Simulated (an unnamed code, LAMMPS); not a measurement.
## Liquid propylene carbonate at 300 K (182 atoms): cheaper and dearer calculations compared

Aim: see how far forces, energy, pressure and gap of liquid propylene carbonate at 300 K (182 atoms) move when the settings change, and what each change costs. A setting counts as converged where the r.m.s. difference of forces stays under 1 % of the r.m.s. force.

Program: the unnamed code. Level of theory: Kohn-Sham DFT, PBE+D3(BJ), PAW (set soft_2), plane waves. Results are calculated unless marked as measured.

**1. The starting structure**

The cell holds 182 atoms: 56 C, 42 O and 84 H. Its edges and angles: a = 12.549 Å, b = 12.549 Å, c = 12.549 Å, α = 90.0°, β = 90.0°, γ = 90.0°. 14 propylene carbonate placed at random, at 1.2 g/cm³; overlaps pushed apart, then 10 ps at 400 K with MMFF94 bonds, angles, torsions, charges and radii (Halgren, J. Comput. Chem. 17, 490 (1996)) in harmonic and 12-6 forms. Snapshot after 20 ps at 300 K and fixed volume. The starting density is a measured one.

Before any run, some limits are plain. The network of contacts between molecules at the start is that of the classical potential that made the cell, and needn't be the one that DFT or experiment would give. Sampling is at Γ alone, for a cell whose shortest periodic width is 13 Å.

**2. Making the structure**

A classical potential supplies the starting structure, since it reaches far longer times than DFT.

This step: classical MD, MMFF94 bonds, angles, torsions, charges and radii (Halgren, J. Comput. Chem. 17, 490 (1996)) in harmonic and 12-6 forms (LAMMPS 22 Jul 2025 - Update 4).

The input, in.lmp:

```
# liquid propylene carbonate
units real
atom_style full
boundary p p p
bond_style harmonic
angle_style harmonic
dihedral_style opls
improper_style harmonic
special_bonds lj 0 0 0.5 coul 0 0 0.75
read_data data.lmp
neigh_modify delay 0 every 1 check yes one 4000
comm_modify cutoff 12.0
timestep 0.5
thermo_style custom step time temp pe press density
thermo_modify norm yes
# push overlapping molecules apart
pair_style soft 2.6
pair_coeff * * 0.0
variable a equal ramp(1,60)
fix ad all adapt 1 pair soft a * * v_a
velocity all create 400 748881 mom yes dist gaussian
fix lim all nve/limit 0.03
fix lan all langevin 400 400 50 748882 zero yes
thermo 1000
run 3000 post no
unfix ad
pair_style lj/cut/coul/long 9.0
pair_modify mix arithmetic tail yes
pair_coeff 1 1 0.0678 3.3680   # C
pair_coeff 2 2 0.0763 3.0430   # O
pair_coeff 3 3 0.0678 3.4070   # C
pair_coeff 4 4 0.0763 2.9870   # O
pair_coeff 5 5 0.0216 2.5400   # H
kspace_style pppm 1.0e-4
# [... 17 lines left out ...]
compute msd all msd com yes
thermo 5000
fix md all nvt temp 300 300 100
run 20000 post no
print "== T300: mean square displacement over the hold $(c_msd[4]:%.2f) A^2"
unfix md
uncompute msd
write_dump all custom T300.dump id type xs ys zs modify sort id
```

Launch:

```console
$ lmp -in in.lmp -log none -nocite
```

Numbers of over 12 decimals in the logs are rounded to 6 here.

The log of the run:

```text
LAMMPS (22 Jul 2025 - Update 4)
Reading data file ...
  orthogonal box = (0 0 0) to (12.54886 12.54886 12.54886)
  182 atoms
  orthogonal box = (0 0 0) to (12.54886 12.54886 12.54886)
  182 bonds
  322 angles
  392 dihedrals
  14 impropers
   Step          Time           Temp          PotEng         Press         Density
         0   0              400            0.63308804     2898.4085      1.2010006
      1000   500            440.65807      1.6405902      13762.376      1.2010006
      2000   1000           406.53441      1.5892634      25111.39       1.2010006
      3000   1500           402.20184      1.6682763      21284.367      1.2010006
PPPM initialization ...
  G vector (1/distance) = 0.30282669
  grid = 8 8 8
  estimated relative force accuracy = 2.1039243e-05
   Step          Time           Temp          PotEng         Press         Density
      3000   1500           402.20184     -0.58074409     6163.5834      1.2010006
      3100   1550           402.20184     -2.0418412      6276.107       1.2010006
      3200   1600           402.20184     -2.1958922      5518.6037      1.2010006
      3300   1650           402.20184     -2.2309707      4221.9181      1.2010006
[... 2 lines left out ...]
  Energy initial, next-to-last, final =
    -0.580744090223845  -2.23077808062021   -2.2309707120096
  Force two-norm initial, final = 572.74641 10.245189
  Iterations, force evaluations = 300 600
   Step          Time           Temp          PotEng         Press         Density
         0   0              400           -2.2309707      4194.438       1.2010006
      1000   500            363.61746     -1.0822342      13082.135      1.2010006
      2000   1000           453.54189     -1.0041344      9843.6559      1.2010006
   Step          Time           Temp          PotEng         Press         Density
      2000   1000           453.54189     -1.0041344      9843.6559      1.2010006
[... 5 lines left out ...]
   Step          Time           Temp          PotEng         Press         Density
[... 4 lines left out ...]
   Step          Time           Temp          PotEng         Press         Density
[... 2 lines left out ...]
     25000   24000          288.56295     -1.4212388      2665.7215      1.2010006
     30000   29000          314.42368     -1.6114786      3513.5533      1.2010006
     35000   34000          257.92737     -1.4194151      2150.9761      1.2010006
     37000   36000          291.72576     -1.4901383      1741.8233      1.2010006
== T300: mean square displacement over the hold 11.48 A^2
```

The input also reads data.lmp (atoms, bonds and types; not printed here).

**3. Plane-wave single point**

The first run fixes the reference, at a cutoff of 420 eV.

The input, input.yaml:

```yaml
crystal:
  lattice:
    - [12.54886, 0.0, 0.0]
    - [0.0, 12.54886, 0.0]
    - [0.0, 0.0, 12.54886]
  atoms:
    - { symbol: C, position: [0.46356, 0.52624, 0.62885] }
    - { symbol: C, position: [0.54246, 0.62449, 0.63121] }
    - { symbol: C, position: [0.48196, 0.71938, 0.65716] }
    - { symbol: O, position: [0.44224, 0.7551, 0.56037] }
    - { symbol: C, position: [0.509, 0.72237, 0.48339] }
    - { symbol: O, position: [0.5108, 0.75285, 0.39278] }
    - { symbol: O, position: [0.57626, 0.64874, 0.52929] }
    - { symbol: H, position: [0.49466, 0.46147, 0.57904] }
    - { symbol: H, position: [0.45408, 0.49663, 0.7097] }
    - { symbol: H, position: [0.38427, 0.55715, 0.594] }
    - { symbol: H, position: [0.60761, 0.61272, 0.68771] }
    - { symbol: H, position: [0.41262, 0.70815, 0.71376] }
    - { symbol: H, position: [0.53038, 0.78224, 0.68175] }
    - { symbol: C, position: [0.73216, 0.19028, 0.8314] }
    - { symbol: C, position: [0.64604, 0.15646, 0.90909] }
    - { symbol: C, position: [0.57945, 0.24692, 0.95469] }
    - { symbol: O, position: [0.64341, 0.27744, 0.0414] }
    - { symbol: C, position: [0.71236, 0.19242, 0.06915] }
    - { symbol: O, position: [0.77843, 0.19605, 0.14136] }
    - { symbol: O, position: [0.69423, 0.11152, 0.0002] }
    - { symbol: H, position: [0.78902, 0.22473, 0.88104] }
    - { symbol: H, position: [0.77316, 0.12514, 0.79124] }
    - { symbol: H, position: [0.70275, 0.24941, 0.77649] }
    - { symbol: H, position: [0.6036, 0.09386, 0.86734] }
    - { symbol: H, position: [0.57008, 0.3172, 0.90477] }
    - { symbol: H, position: [0.50126, 0.2267, 0.99085] }
    - { symbol: C, position: [0.26318, 0.69393, 0.8834] }
    - { symbol: C, position: [0.32945, 0.59494, 0.90043] }
    - { symbol: C, position: [0.35452, 0.57182, 0.01586] }
    - { symbol: O, position: [0.4531, 0.51466, 0.01075] }
    - { symbol: C, position: [0.50344, 0.54512, 0.91766] }
    - { symbol: O, position: [0.59447, 0.52194, 0.89262] }
    [... 144 atom lines left out ...]
    - { symbol: H, position: [0.9768, 0.25557, 0.1931] }
    - { symbol: H, position: [0.93705, 0.27368, 0.32122] }
    - { symbol: H, position: [0.06554, 0.28454, 0.29654] }
    - { symbol: H, position: [0.08339, 0.09246, 0.25096] }
    - { symbol: H, position: [0.84454, 0.08796, 0.28529] }
    - { symbol: H, position: [0.90482, 0.04214, 0.16639] }
kpoints:
  mp_grid: { grid: [1, 1, 1] }
hamiltonian:
  xc: pbe
  dispersion: d3bj
scf:
  occupations: { method: fixed }
output:
  forces: true
  stress: true
  populations: true
  dos:
    method: { smearing: { sigma: 0.1 } }
    de: 0.1
    projected: { site_lists: { C: [C], H: [H], O: [O] } }
  eigenvalues: true
  write_density: true
  write_potential: true
  volumetric_format: npy
```

Launch:

```console
$ dft run input.yaml --threads 8 --pin off --max-ram 15872MiB --backend cpu --events-out ev --progress --plain --runs-dir out
```

The log of the run:

```text
Engine: dft, x86_64-unknown-linux-gnu
Pseudopotentials: kind: paw
Pseudopotential: C, paw, valence charge 4, recommended cutoff 420 eV (normal), C.paw
Pseudopotential: O, paw, valence charge 6, recommended cutoff 420 eV (normal), O.paw
Pseudopotential: H, paw, valence charge 1, recommended cutoff 420 eV (normal), H.paw
[... 5 lines on functional and potentials left out ...]
Crystal: 182 atoms, lattice volume = 1976.118 Å³
Basis set: ecut = 420 eV, 38497 PW (Γ), exchange–correlation on 180×180×180 points (8 copies of the dense FFT grid, shifted against one another)
Bands: 462, of which v1, the nominal top of the filled ones, is band 280 counted from 1 (279 counted from 0)
Symmetry: 1 space group operations
Space group: P1 (ITA 1), of the structure as read, at distance tolerance 1.3e-4 Å
k-points: 1
[... 7 lines on functional and potentials left out ...]
Initial density: superposition of atomic densities (neutral atoms: chi_scale 0, normalization atom), corrected by the library's trained network
Initial wavefunctions: pseudopotential atomic-orbital guess
Functional: x = pbe(κ = 0.804, μ = 0.219515), c = pbe(β = 0.066725)
SCF iter   1: F=—  HF=-39207.978545 eV  |F-HF|=—  |Δ(HF+E_count)|=         —  Δρ=5.70e-3  dr2=6.70e-1  ethr=1.77e-3  ⟨swp⟩=5.0  Hψ=1599  notcnv=0  defer=179
preconditioner: auto → Resta (q_TF=auto, 2.211 Å⁻¹)  ε∞=2.4  [insulator: Δε(μ)=5.333 eV  Ē_g=16.879 eV  n_scr=364 (ndim 8)  ℏωp=19.7 eV  f_vac=0.270  ε∞_Penn≈2.4]
SCF iter   2: F=—  HF=-39207.866874 eV  |F-HF|=—  |Δ(HF+E_count)|=   1.12e-1  Δρ=3.11e-3  dr2=1.40e-1  ethr=1.20e-4  ⟨swp⟩=2.0  Hψ=783  notcnv=0  defer=178
SCF iter   3: F=—  HF=-39207.861798 eV  |F-HF|=—  |Δ(HF+E_count)|=   5.08e-3  Δρ=1.44e-3  dr2=4.58e-2  ethr=2.50e-5  ⟨swp⟩=3.0  Hψ=547  notcnv=0  defer=180
SCF iter   4: F=—  HF=-39207.858296 eV  |F-HF|=—  |Δ(HF+E_count)|=   3.50e-3  Δρ=4.61e-4  dr2=5.22e-3  ethr=8.17e-6  ⟨swp⟩=3.0  Hψ=548  notcnv=0  defer=180
SCF iter   5: F=—  HF=-39207.857569 eV  |F-HF|=—  |Δ(HF+E_count)|=   7.27e-4  Δρ=2.15e-4  dr2=9.93e-4  ethr=9.32e-7  ⟨swp⟩=2.0  Hψ=570  notcnv=0  defer=180
SCF iter   6: F=—  HF=-39207.857402 eV  |F-HF|=—  |Δ(HF+E_count)|=   1.67e-4  Δρ=1.21e-4  dr2=2.70e-4  ethr=1.77e-7  ⟨swp⟩=2.0  Hψ=811  notcnv=0  defer=179
SCF iter   7: F=—  HF=-39207.857329 eV  |F-HF|=—  |Δ(HF+E_count)|=   7.23e-5  Δρ=3.60e-5  dr2=2.26e-5  ethr=4.82e-8  ⟨swp⟩=2.0  Hψ=567  notcnv=0  defer=178
SCF iter   8: F=—  HF=-39207.861091 eV  |F-HF|=—  |Δ(HF+E_count)|=   3.76e-3  Δρ=1.79e-5  dr2=5.65e-6  ethr=4.03e-9  ⟨swp⟩=2.0  Hψ=557  notcnv=0  defer=174
SCF iter   9: F=—  HF=-39207.861089 eV  |F-HF|=—  |Δ(HF+E_count)|=   1.04e-6  Δρ=5.01e-6  dr2=4.71e-7  ethr=1.01e-9  ⟨swp⟩=2.0  Hψ=557  notcnv=0  defer=174
SCF iter  10: F=—  HF=-39207.861090 eV  |F-HF|=—  |Δ(HF+E_count)|=   1.15e-8  Δρ=2.82e-6  dr2=1.41e-7  ethr=1.79e-11  ⟨swp⟩=21.0  Hψ=4422  notcnv=0
SCF iter  11: F=-39207.861089 eV  HF=-39207.861089 eV  |F-HF|=9.71e-9  |Δ(HF+E_count)|=   2.03e-8  Δρ=1.05e-6  dr2=2.12e-8  ethr=1.79e-11  ⟨swp⟩=8.0  Hψ=2312  notcnv=0
SCF 1 converged in 11 iterations: F = -39207.861089 eV  dr2 = 2.12e-8
  greatest PAW one-centre occupation: 0.880 electrons in one spin orbital (limit 2), on the O atom at site 96 (counted from 0), in its partial waves of l = 0
WARN: The input density's exchange-correlation potential varies sharply where the density is thin. Do not read a vacuum level from v_tot or v_xc, or from such a field of the output density. On a cell that repeats whose density bears no net charge and no dipole along the vacuum's axis use v_es (v_loc + v_h of the components); [...]
SCF converged after 11 iterations
Free energy (F): -39207.861089 eV
Harris-Foulkes:  -39207.861089 eV  (|F-HF|=9.71e-9)
Internal energy: -39207.861089 eV  (E = F + TS)
E sigma→0 (E₀):  -39207.861089 eV
Fermi energy:    -1.215353 eV
--- Per-component energies (eV) ---
  E_band       = -4811.360276
  E_kinetic    = 13659.878885
  E_local      = -48554.509997  (includes V_loc(G=0)·N_el)
  E_nonlocal   = 3689.434003
  E_hartree    = 18288.216894
  E_xc         = -6524.423469
  E_vxc        = -8230.333750  (∫ρ·V_xc dr)
  E_paw        = -12259.304230  (= ΣΔE_a)
  E_vpaw       = -1952.251752  (= ΣTr[D̂ρ^β])
  E_aug_tail   = -0.012397  (compensation charges beyond the density's cutoff)
  E_ewald      = -7498.063879
  E_disp       = -9.076900  (pairwise vdW)
  E_smearing   = -0.000000  (= −TS)
  E_closure    = 0.000000  (closes the sum)
  Σ components = -39207.861089   (vs F -39207.861089, Δ=0.00e0)
--- Forces (eV/Å), atoms counted from 1 ---
  atom   1  C     -0.11874574     1.03836921    -0.83369211
  atom   2  C     -1.38170091    -2.76764104     1.19177046
  atom   3  C     -2.59353662     0.64544711     2.45259961
  atom   4  O     -1.32622482     0.85312310    -2.06328886
  atom   5  C      0.21597477    -0.38612459     0.90558189
  atom   6  O      0.20189859    -0.06022094    -0.37215716
  atom   7  O      1.43215545     0.15508663    -2.70739461
  atom   8  H     -0.03616541     0.07379638    -0.06224868
  atom   9  H     -0.24978428    -0.06217066     0.07782399
  atom  10  H      1.22617057    -0.80773251     0.62395708
  atom  11  H      0.34713308    -0.15857814    -0.25601633
  atom  12  H      1.03761215     0.09151818    -0.78273855
  atom  13  H      1.27727771     1.40961703     1.27055607
  atom  14  C     -0.57268728    -0.22709412     0.14780504
[...]
atom 181  H     -0.55376167     0.69204775    -0.18055880
  atom 182  H      0.34637541     0.04046878    -0.09859401
  max |Σ_I F_I| component: 1.17e-4 eV/Å
--- Stress (GPa, compression-positive) ---
        2.163912      -0.404838      -0.291287
       -0.404838       3.374099      -0.602641
       -0.291287      -0.602641       2.325198
  P = ⅓ Tr σ = 2.6211 GPa (26.211 kbar)
--- Band table (eV) ---
  k-point 0: bands = ["-24.8618", "-24.5237", "-24.2511", "-24.2011", [... 446 levels ...], "11.1926", "11.2025", "11.2191", "11.2676", "11.2825", "11.3182", "11.3642", "11.3879", "11.4376", "11.4424", "11.4746", "11.5082"]
--- Löwdin populations: 182 sites ---
  site symbol       q [e]
     0      C      4.4688
     1      C      3.8969
     2      C      4.0645
[...]
181      H      0.7891
  spilling = 0.013153 (of n_electrons = 560.000000)
```

Wall time 34 s (8 threads of Intel Xeon at 2.70GHz, shared host); peak memory 2.8 GiB; 3.5 min of CPU time.

The program notes that the exchange-correlation potential is rough where the density is thin.

Numbers from this run:

| Item | Value |
| --- | --- |
| free energy | -39207.8611 eV |
| free energy per atom | -215.4278 eV/atom |
| SCF cycles | 11 |
| pressure | 2.621 GPa |
| r.m.s. force component | 1.041 eV/Å |
| longest force | 5.255 eV/Å |
| Fermi energy | -1.215 eV |
| gap (highest filled to lowest empty level) | 5.246 eV |
| spilling of the projection | 0.01315 |

The r.m.s. force component of 1.0 eV/Å and the pressure of 2.6 GPa set the scale for the differences below.

**4. Support functions low**

The cell is solved in localised support functions.

This step: Kohn-Sham DFT, PBE+D3(BJ), PAW (set soft_2), localised support functions (low) (unnamed code).

input.yaml, the sections that differ from step 3:

```yaml
scf:
  occupations: { method: fixed }
  eigensolver: { kind: { support_functions: { accuracy: low } } }
  max_iter: 150
output:
  forces: true
  stress: true
  populations: true
  dos:
    method: { smearing: { sigma: 0.15 } }
    de: 0.1
    projected: { site_lists: { C: [C], H: [H], O: [O] } }
  eigenvalues: true
# crystal, kpoints, hamiltonian: as in step 3
```

The log of the run:

```text
Warning: scf.eigensolver.kind.support_functions: disabling space-group detection — the functions' gradient is summed over unrotated k-points, so no spatial operation reduces the k-mesh or symmetrises the density; time reversal is kept, so that k and −k are solved as one point where they differ and the mesh holds both, and exact exchange and, on two spinor components, a DFT+U term hold to it where the run has them: [...]
settings of this run that can trade accuracy for cost: scf.eigensolver.kind.support_functions; scf.eigensolver.kind.support_functions.accuracy: low [...]
[...]
Crystal: 182 atoms, lattice volume = 1976.118 Å³
Basis set: ecut = 420 eV, 38497 PW (Γ), exchange–correlation on 180×180×180 points (8 copies of the dense FFT grid, shifted against one another)
Bands: 336, of which v1, the nominal top of the filled ones, is band 280 counted from 1 (279 counted from 0)
Symmetry: 1 space group operations
k-points: 1
[...]
SCF iter   1: F=—  HF=-39275.508771 eV  |F-HF|=—  |Δ(HF+E_count)|=         —  Δρ=1.16e-1  dr2=3.00e2  ethr=1.00e-1
[...]
SCF iter  12: F=—  HF=-39208.682500 eV  |F-HF|=—  |Δ(HF+E_count)|=   2.37e-3  Δρ=3.94e-5  dr2=5.54e-5  ethr=2.95e-8  κ⁻¹=1.1e-4(r=7)
SCF iter  13: F=-39208.686056 eV  HF=-39208.686065 eV  |F-HF|=8.65e-6  |Δ(HF+E_count)|=   3.57e-3  Δρ=2.54e-5  dr2=1.90e-5  ethr=9.89e-9
SCF 1 converged in 13 iterations: F = -39208.708511 eV  dr2 = 1.90e-5
[...]
output.dos: on the support functions the solved levels are converged up to 7.380 eV from the Fermi level, so that the curves end at 6.503 eV, below the run's highest bands: a larger scf.n_extra_bands or scf.max_iter (beside forces or a stress its default or more) can extend them
SCF converged after 13 iterations
Stability not checked: this state was not tested for a lower state beside it, because the mixer in use, unlike msr1, does not test its closes by its own steps (another_mixer; see scf.mixing.algorithm and scf.lower_state_search)
Free energy (F): -39208.708511 eV
[...]
Internal energy: -39208.708511 eV  (E = F + TS)
E sigma→0 (E₀):  -39208.708511 eV
Fermi energy:    -1.214059 eV
[...]
Σ components = -39208.708511   (vs F -39208.708511, Δ=0.00e0)
--- Forces (eV/Å), atoms counted from 1 ---
  atom   1  C     -0.12395303     1.02972602    -0.83248464
  atom   2  C     -1.37105132    -2.76802900     1.19573496
  atom   3  C     -2.59575219     0.65278585     2.45879005
  atom   4  O     -1.32112550     0.85057947    -2.06268946
[...]
atom 182  H      0.34750779     0.04235185    -0.08771357
  max |Σ_I F_I| component: 3.84e-3 eV/Å
--- Stress (GPa, compression-positive) ---
        2.136907      -0.405431      -0.291198
       -0.405429       3.350039      -0.602153
       -0.291196      -0.602153       2.288563
  P = ⅓ Tr σ = 2.5918 GPa (25.918 kbar)
--- Band table (eV) ---
[...]
--- Löwdin populations: 182 sites ---
  site symbol       q [e]
     0      C      4.4685
     1      C      3.8970
     2      C      4.0644
[...]
181      H      0.7891
  spilling = 0.013158 (of n_electrons = 560.000000)
[...]
```

It took 2.9 min on 8 threads; peak memory 3.8 GiB; 21 min of CPU time.

The program notes that the band table was not solved further than the SCF left it and it switched symmetry off.

Keys that differ from the reference: support_functions.accuracy = "low" and scf.max_iter = 150.

Forces differ from the reference by 6.3 meV/Å r.m.s., 0.60 % of their size, within a tolerance of 1 %; the energy by -4.7 meV/atom and the pressure by -0.029 GPa. It took 2.9 min and 13 cycles; the reference's time can't be set against it, since the two runs asked for unlike analyses.

(Continued in part 2 of 4.)

[Logs are printed without paths, hosts, clocks, repeated set-up lines and the standing remarks that a program may print on its own settings, such as how far it seeks lower states.]

[Hosts, paths, dates, database ids (printed as entryN), source tags and the programs' standing remarks are cut or masked in the printed files.]

[The MMFF94 radii named for the starting cell were scaled by 0.96; in molecules described by MMFF94, hydrogen bound to N, O or S took a small fixed 12-6 site in their place.]
